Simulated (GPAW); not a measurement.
Planning a run of GPAW 26.7.0 on BiTeI (P3m1). The input:

```python
import json
import numpy as np
from gpaw.mpi import world
from gpaw import GPAW

calc = GPAW('gs.gpw').fixed_density(kpts={'size': (6, 6, 4), 'gamma': True},
    nbands=172,
    convergence={'bands': 148},
    txt='nscf.txt')
calc.write('full.gpw', mode='all')
res = {}
kpts = calc.get_ibz_k_points()
res['kpts'] = kpts
res['eigenvalues'] = [calc.get_eigenvalues(kpt=k) for k in range(len(kpts))]
res['n_electrons'] = calc.get_number_of_electrons()

if world.rank == 0:
    with open('result.json', 'w') as f:
        json.dump(res, f, default=lambda x: x.tolist())
```

```sh
mpirun -n 4 gpaw python run.py
```

The stored states that it reads are on a 6×6×4 mesh. The structure is trigonal, space group P3m1 (No. 156). Conventional cell: a = 4.339 Å, b = 4.339 Å, c = 6.854 Å, α = 90.00°, β = 90.00°, γ = 120.00°. Bi has 3 Te at 2.98 Å and 3 I at 3.20 Å nearest. Nearest to Te lie 3 Bi at 2.98 Å. Nearest to I lie 3 Bi at 3.20 Å. Farther neighbours and most contacts between anions are not listed.

Q: Estimate wall time and host memory on 4 MPI ranks of Intel Xeon Platinum 8488C (Sapphire Rapids), shared host.

It took 56 s; on shared hardware allow 28 s to 1.9 min. Peak host memory was 1 GiB.

[Paths, hosts, dates, memory and timing lines, banners, echoed tables and standing remarks are left out of the program output.]

[Logs are printed without paths, hosts, clocks, repeated set-up lines and the standing remarks that a program may print on its own settings, such as how far it seeks lower states.]

[Runs of the session that timed out or met a known fault of the program may be left out.]

[Hosts, paths, dates, database ids (printed as entryN), source tags and the programs' standing remarks are cut or masked in the printed files.]
